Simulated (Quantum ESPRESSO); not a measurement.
# ZrO2 (Fm-3m): a volume series of phonon spectra, part 3 of 8

Wanted: mode Grüneisen parameters of ZrO2 and a free-energy fit over volumes.

Quantum ESPRESSO 7.5; DFT PBE, scalar-relativistic, plane waves, GBRV ultrasoft pseudopotentials.

So far. Step 2 (A first coarse run): The start is under 6.8 GPa at this level and looks like an insulator or semiconductor on this mesh. Step 3 (Relaxation): After the last step pw.x solved the final cell once more on a basis chosen for it, which moves the energy without moving the atoms.

The database entry behind the starting cell differs from later determinations by our own check (about 0.5 % short), so it need not match the best structure at ambient conditions.

### Step 4. Ground state at this cell

A tight ground state at this cell gives the energy of this member; its pressure is the stress at this cutoff, which can carry an offset from the finite basis.

Input file scf.in:

```
&CONTROL
  calculation = 'scf'
  prefix      = 'x'
  outdir      = './tmp'
  pseudo_dir  = './pseudo'
  tprnfor     = .true.
  tstress     = .true.
/
&SYSTEM
  ibrav       = 0
  nat         = 3
  ntyp        = 2
  ecutwfc     = 45.0
  ecutrho     = 270.0
  occupations = 'fixed'
  nbnd        = 14
/
&ELECTRONS
  conv_thr         = 1.0d-12
  mixing_beta      = 0.7
  electron_maxstep = 100
/
ATOMIC_SPECIES
 Zr     91.2240  Zr.upf
 O      15.9990  O.upf
CELL_PARAMETERS angstrom
     0.000000000    2.558260735    2.558260735
     2.558260735    0.000000000    2.558260735
     2.558260735    2.558260735    0.000000000
ATOMIC_POSITIONS crystal
 Zr     0.000000000   0.000000000   0.000000000
 O      0.250000000   0.250000000   0.250000000
 O      0.750000000   0.750000000   0.750000000
K_POINTS automatic
 8 8 8 0 0 0
```

Run with:

```sh
$ OMP_NUM_THREADS=1 mpirun -n 8 pw.x -nk 8 -in scf.in > scf.out
```

Log:

```text
[banner, memory and clock lines left out]
Program PWSCF v.7.5

     Message from routine setup:
     using ibrav=0 with symmetry is DISCOURAGED, use correct ibrav instead

     G-vector sticks info

     bravais-lattice index     =            0
     lattice parameter (alat)  =       6.8369  a.u.
     unit-cell volume          =     225.9753 (a.u.)^3
     number of atoms/cell      =            3
     number of atomic types    =            2
     number of electrons       =        24.00
     number of Kohn-Sham states=           14
     kinetic-energy cutoff     =      45.0000  Ry
     charge density cutoff     =     270.0000  Ry
     scf convergence threshold =      1.0E-12
     mixing beta               =       0.7000
     number of iterations used =            8  plain     mixing
     Exchange-correlation= SLA  PW   PBE  PBE
                           (   1   4   3   4   0   0   0)

     celldm(1)=   6.836891  celldm(2)=   0.000000  celldm(3)=   0.000000
     celldm(4)=   0.000000  celldm(5)=   0.000000  celldm(6)=   0.000000

     crystal axes: (cart. coord. in units of alat)
               a(1) = (   0.000000   0.707107   0.707107 )
               a(2) = (   0.707107   0.000000   0.707107 )
               a(3) = (   0.707107   0.707107   0.000000 )

     reciprocal axes: (cart. coord. in units 2 pi/alat)
               b(1) = ( -0.707107  0.707107  0.707107 )
               b(2) = (  0.707107 -0.707107  0.707107 )
               b(3) = (  0.707107  0.707107 -0.707107 )

     PseudoPot. # 1 for Zr read from file:
     ./pseudo/Zr.upf
     Pseudo is Ultrasoft + core correction, Zval = 12.0
     Using radial grid of  887 points,  6 beta functions with:
                l(1) =   0
                l(2) =   0
                l(3) =   1
                l(4) =   1
                l(5) =   2
                l(6) =   2
     Q(r) pseudized with  6 coefficients,  rinner =    1.200   1.200   1.200
                                                       1.200   1.200

     PseudoPot. # 2 for O  read from file:
     ./pseudo/O.upf
     Pseudo is Ultrasoft + core correction, Zval =  6.0
     Using radial grid of  737 points,  5 beta functions with:
                l(1) =   0
                l(2) =   0
                l(3) =   1
                l(4) =   1
                l(5) =   2
     Q(r) pseudized with  8 coefficients,  rinner =    0.900   0.900   0.900
                                                       0.900   0.900

     atomic species   valence    mass     pseudopotential
     Zr               12.00    91.22400     Zr( 1.00)
     O                 6.00    15.99900     O ( 1.00)

     48 Sym. Ops., with inversion, found

   Cartesian axes

     site n.     atom                  positions (alat units)
         1        Zr     tau(   1) = (   0.0000000   0.0000000   0.0000000  )
         2        O      tau(   2) = (   0.3535534   0.3535534   0.3535534  )
         3        O      tau(   3) = (   1.0606602   1.0606602   1.0606602  )

     number of k points=    29
                       cart. coord. in units 2pi/alat
        k(    1) = (   0.0000000   0.0000000   0.0000000), wk =   0.0039062
        k(    2) = (   0.0883883   0.0883883  -0.0883883), wk =   0.0312500
        k(    3) = (   0.1767767   0.1767767  -0.1767767), wk =   0.0312500
        k(    4) = (   0.2651650   0.2651650  -0.2651650), wk =   0.0312500
        k(    5) = (  -0.3535534  -0.3535534   0.3535534), wk =   0.0156250
        k(    6) = (   0.1767767   0.0000000   0.0000000), wk =   0.0234375
        k(    7) = (   0.2651650   0.0883883  -0.0883883), wk =   0.0937500
        k(    8) = (   0.3535534   0.1767767  -0.1767767), wk =   0.0937500
        k(    9) = (  -0.2651650  -0.4419417   0.4419417), wk =   0.0937500
        k(   10) = (  -0.1767767  -0.3535534   0.3535534), wk =   0.0937500
        k(   11) = (  -0.0883883  -0.2651650   0.2651650), wk =   0.0937500
        k(   12) = (   0.0000000  -0.1767767   0.1767767), wk =   0.0468750
        k(   13) = (   0.3535534   0.0000000   0.0000000), wk =   0.0234375
        k(   14) = (   0.4419417   0.0883883  -0.0883883), wk =   0.0937500
        k(   15) = (  -0.1767767  -0.5303301   0.5303301), wk =   0.0937500
        k(   16) = (  -0.0883883  -0.4419417   0.4419417), wk =   0.0937500
[...]
k(   22) = (   0.3535534   0.1767767   0.0000000), wk =   0.0937500
        k(   23) = (  -0.2651650  -0.4419417   0.6187184), wk =   0.1875000
        k(   24) = (  -0.1767767  -0.3535534   0.5303301), wk =   0.0937500
        k(   25) = (  -0.1767767  -0.5303301   0.7071068), wk =   0.0937500
        k(   26) = (  -0.0883883  -0.4419417   0.6187184), wk =   0.1875000
        k(   27) = (   0.0000000  -0.3535534   0.5303301), wk =   0.0937500
        k(   28) = (  -0.7071068   0.1767767  -0.0000000), wk =   0.0468750
        k(   29) = (  -0.7071068   0.3535534   0.0000000), wk =   0.0234375

     Dense  grid:    16865 G-vectors     FFT dimensions: (  36,  36,  36)

     Smooth grid:     9257 G-vectors     FFT dimensions: (  30,  30,  30)

     Check: negative core charge=   -0.000003

     Initial potential from superposition of free atoms

     starting charge      23.9978, renormalised to      24.0000

     negative rho (up, down):  6.159E-02 0.000E+00
     Starting wfcs are   21 randomized atomic wfcs

     per-process dynamical memory:    20.6 Mb

     Self-consistent Calculation

     iteration #  1     ecut=    45.00 Ry     beta= 0.70
     Davidson diagonalization with overlap
     ethr =  1.00E-02,  avg # of iterations =  2.0

     negative rho (up, down):  6.404E-02 0.000E+00

     total energy              =    -163.62287796 Ry
     estimated scf accuracy    <       1.16151133 Ry

     iteration #  2     ecut=    45.00 Ry     beta= 0.70
     Davidson diagonalization with overlap
     ethr =  4.84E-03,  avg # of iterations =  4.3

     negative rho (up, down):  6.399E-02 0.000E+00

     total energy              =    -163.48176315 Ry
     estimated scf accuracy    <       3.29565494 Ry

     iteration #  3     ecut=    45.00 Ry     beta= 0.70
     Davidson diagonalization with overlap
     ethr =  4.84E-03,  avg # of iterations =  2.9

     negative rho (up, down):  6.445E-02 0.000E+00

     total energy              =    -164.20285235 Ry
     estimated scf accuracy    <       0.03344140 Ry

     iteration #  4     ecut=    45.00 Ry     beta= 0.70
     Davidson diagonalization with overlap
     ethr =  1.39E-04,  avg # of iterations =  2.6

     negative rho (up, down):  6.562E-02 0.000E+00

     total energy              =    -164.19691170 Ry
     estimated scf accuracy    <       0.02001184 Ry

[...]
negative rho (up, down):  6.591E-02 0.000E+00

     total energy              =    -164.20233937 Ry
     estimated scf accuracy    <       0.00000038 Ry

     iteration # 10     ecut=    45.00 Ry     beta= 0.70
     Davidson diagonalization with overlap
     ethr =  1.60E-09,  avg # of iterations =  1.7

     negative rho (up, down):  6.591E-02 0.000E+00

     total energy              =    -164.20233936 Ry
     estimated scf accuracy    <       0.00000010 Ry

     iteration # 11     ecut=    45.00 Ry     beta= 0.70
     Davidson diagonalization with overlap
     ethr =  4.37E-10,  avg # of iterations =  2.0

     negative rho (up, down):  6.591E-02 0.000E+00

     total energy              =    -164.20233936 Ry
     estimated scf accuracy    <       0.00000002 Ry

     iteration # 12     ecut=    45.00 Ry     beta= 0.70
     Davidson diagonalization with overlap
     ethr =  6.52E-11,  avg # of iterations =  3.2

     negative rho (up, down):  6.591E-02 0.000E+00

     total energy              =    -164.20233937 Ry
     estimated scf accuracy    <          5.0E-09 Ry

     iteration # 13     ecut=    45.00 Ry     beta= 0.70
     Davidson diagonalization with overlap
     ethr =  2.09E-11,  avg # of iterations =  2.2

     negative rho (up, down):  6.591E-02 0.000E+00

     total energy              =    -164.20233937 Ry
     estimated scf accuracy    <          4.6E-12 Ry

     iteration # 14     ecut=    45.00 Ry     beta= 0.70
     Davidson diagonalization with overlap
     ethr =  1.00E-13,  avg # of iterations =  4.2

     negative rho (up, down):  6.591E-02 0.000E+00

     End of self-consistent calculation

          k = 0.0000 0.0000 0.0000 (  1139 PWs)   bands (ev):

   -36.1733 -13.9896 -13.9896 -13.9896  -6.0950  -3.5809   6.8539   6.8539
     6.8539  11.4683  11.4683  11.4683  15.3172  15.3172

          k = 0.0884 0.0884-0.0884 (  1173 PWs)   bands (ev):

   -36.1670 -14.0925 -13.9994 -13.9994  -5.8875  -3.7318   7.0014   7.0014
     7.2611  11.1026  11.1959  11.1959  15.5922  15.5922

          k = 0.1768 0.1768-0.1768 (  1152 PWs)   bands (ev):

   -36.1518 -14.3255 -14.0227 -14.0227  -5.4352  -4.0083   7.3642   7.3642
     8.2234  10.3734  10.7139  10.7139  15.9882  15.9882

          k = 0.2652 0.2652-0.2652 (  1155 PWs)   bands (ev):

   -36.1364 -14.5404 -14.0459 -14.0459  -5.1610  -4.0547   7.7201   7.7201
     9.1421   9.7675  10.4244  10.4244  16.0278  16.0278

          k =-0.3536-0.3536 0.3536 (  1158 PWs)   bands (ev):

   -36.1301 -14.6250 -14.0554 -14.0554  -5.1402  -3.9659   7.8556   7.8556
     9.4972   9.5364  10.3659  10.3659  15.9357  15.9357

          k = 0.1768 0.0000 0.0000 (  1155 PWs)   bands (ev):

   -36.1649 -14.1039 -14.0139 -14.0139  -5.8129  -3.7858   7.0329   7.0329
     7.4564  10.2953  11.5001  11.5001  15.4833  15.7741

          k = 0.2652 0.0884-0.0884 (  1155 PWs)   bands (ev):

   -36.1527 -14.2763 -14.0412 -14.0406  -5.4191  -4.0362   7.3171   7.3346
     8.3018   9.4265  11.2216  11.2886  15.7826  16.1052

          k = 0.3536 0.1768-0.1768 (  1151 PWs)   bands (ev):

   -36.1374 -14.4760 -14.0846 -14.0637  -5.0521  -4.1749   7.6448   7.6923
     8.9576   9.3369  10.7459  10.8694  15.9786  16.2170

          k =-0.2652-0.4419 0.4419 (  1154 PWs)   bands (ev):

   -36.1280 -14.5873 -14.1232 -14.0699  -4.9955  -4.0645   7.6779   7.9913
     8.9308   9.9565  10.3873  10.6397  16.0382  16.0572

          k =-0.1768-0.3536 0.3536 (  1147 PWs)   bands (ev):

   -36.1301 -14.5580 -14.1324 -14.0556  -4.9965  -4.1021   7.5683   8.0771
     9.1254   9.7956   9.9522  10.9608  15.8601  16.2733

          k =-0.0884-0.2652 0.2652 (  1151 PWs)   bands (ev):

   -36.1425 -14.4053 -14.1034 -14.0291  -5.1553  -4.1521   7.3719   7.7609
     8.9522   9.6217  10.0001  11.3321  15.8257  16.3581

          k = 0.0000-0.1768 0.1768 (  1159 PWs)   bands (ev):

   -36.1577 -14.2130 -14.0468 -14.0057  -5.5872  -3.9309   7.1366   7.2807
     7.9056  10.3548  10.5433  11.5272  15.6779  16.0473

          k = 0.3536 0.0000 0.0000 (  1174 PWs)   bands (ev):

   -36.1446 -14.3579 -14.0720 -14.0720  -5.1187  -4.2267   7.5565   7.5565
     8.3161   9.0174  11.4209  11.4209  15.9196  16.1192

          k = 0.4419 0.0884-0.0884 (  1155 PWs)   bands (ev):

   -36.1323 -14.4877 -14.1282 -14.0984  -4.7358  -4.4061   7.4713   7.9416
     8.0764  10.0358  11.0875  11.0915  16.1417  16.1651

          k =-0.1768-0.5303 0.5303 (  1150 PWs)   bands (ev):

   -36.1229 -14.5431 -14.2275 -14.1046  -4.6878  -4.2669   7.2000   8.3353
     8.3653  10.4395  10.7977  10.8583  16.1036  16.3411

          k =-0.0884-0.4419 0.4419 (  1150 PWs)   bands (ev):

   -36.1221 -14.4979 -14.3090 -14.0870  -4.6902  -4.2400   7.2760   8.4541
     8.6728   9.6159  10.7670  11.1380  15.8952  16.5515

          k = 0.0000-0.3536 0.3536 (  1159 PWs)   bands (ev):

[...]
k = 0.5303-0.0000 0.0000 (  1150 PWs)   bands (ev):

[...]
k =-0.0884-0.6187 0.6187 (  1150 PWs)   bands (ev):

[...]
k = 0.0000-0.5303 0.5303 (  1144 PWs)   bands (ev):

[...]
k =-0.7071 0.0000 0.0000 (  1162 PWs)   bands (ev):

[...]
k = 0.3536 0.1768 0.0000 (  1153 PWs)   bands (ev):

   -36.1404 -14.3982 -14.1254 -14.0532  -5.0240  -4.2510   7.4330   7.8177
[...]
k =-0.2652-0.4419 0.6187 (  1150 PWs)   bands (ev):

   -36.1280 -14.5001 -14.2101 -14.0797  -4.7630  -4.2914   7.4736   8.1363
[...]
k =-0.1768-0.3536 0.5303 (  1154 PWs)   bands (ev):

   -36.1229 -14.5384 -14.2454 -14.0926  -4.7671  -4.1837   7.4817   8.0527
[...]
k =-0.1768-0.5303 0.7071 (  1142 PWs)   bands (ev):

   -36.1230 -14.5480 -14.2031 -14.1230  -4.5373  -4.4213   7.0137   8.0988
     8.5651  10.4842  10.9495  11.0248  16.0986  16.3828

          k =-0.0884-0.4419 0.6187 (  1155 PWs)   bands (ev):

   -36.1179 -14.5126 -14.3206 -14.1329  -4.5481  -4.2921   7.0324   7.9451
     9.0853   9.9452  10.7929  11.5085  16.1657  16.5106

          k = 0.0000-0.3536 0.5303 (  1153 PWs)   bands (ev):

   -36.1200 -14.4463 -14.3745 -14.1119  -4.5137  -4.3696   7.3338   7.8465
     9.1551   9.5554  10.9391  11.2632  16.0354  16.5646

          k =-0.7071 0.1768-0.0000 (  1152 PWs)   bands (ev):

   -36.1158 -14.6035 -14.2349 -14.1549  -4.6478  -4.1547   6.4913   8.3794
     9.0904  10.2443  10.5687  11.9006  16.0068  16.6386

          k =-0.7071 0.3536 0.0000 (  1144 PWs)   bands (ev):

   -36.1157 -14.4243 -14.4243 -14.1567  -4.3943  -4.3943   7.3192   7.3970
     9.6438   9.6438  10.6383  11.7980  16.3751  16.5039

     highest occupied, lowest unoccupied level (ev):    11.9949   15.3172

!    total energy              =    -164.20233937 Ry
     estimated scf accuracy    <          1.9E-13 Ry

     The total energy is the sum of the following terms:
     one-electron contribution =     -24.64469682 Ry
     hartree contribution      =      27.43360303 Ry
     xc contribution           =     -32.56450493 Ry
     ewald contribution        =    -134.42674065 Ry

     convergence has been achieved in  14 iterations

     negative rho (up, down):  6.591E-02 0.000E+00

     Forces acting on atoms (cartesian axes, Ry/au):

     atom    1 type  1   force =    -0.00000000   -0.00000000    0.00000000
     atom    2 type  2   force =     0.00000000    0.00000000    0.00000000
     atom    3 type  2   force =    -0.00000000   -0.00000000   -0.00000000

     Total force =     0.000000     Total SCF correction =     0.000000

     Computing stress (Cartesian axis) and pressure

     negative rho (up, down):  6.591E-02 0.000E+00
          total   stress  (Ry/bohr**3)                   (kbar)     P=       -0.33
  -0.00000222  -0.00000000  -0.00000000           -0.33       -0.00       -0.00
  -0.00000000  -0.00000222  -0.00000000           -0.00       -0.33       -0.00
  -0.00000000  -0.00000000  -0.00000222           -0.00       -0.00       -0.33

     XML data file, charge density, pseudopotentials, collected wavefunctions
```

It took 2.9 s on 8 MPI ranks of Arm Neoverse V2, shared host; 22 s of CPU time.

On a basis chosen for the relaxed cell the pressure is -0.033 GPa, small enough for phonons.

(Continued in part 4 of 8.)

[Logs are printed without paths, hosts, clocks, repeated set-up lines and the standing remarks that a program may print on its own settings, such as how far it seeks lower states.]

[Hosts, paths, dates, database ids (printed as entryN), source tags and the programs' standing remarks are cut or masked in the printed files.]

[A step with changed settings may run another functional than the one named; its input shows which.]

[Of the runs on displaced cells, only some may be shown.]
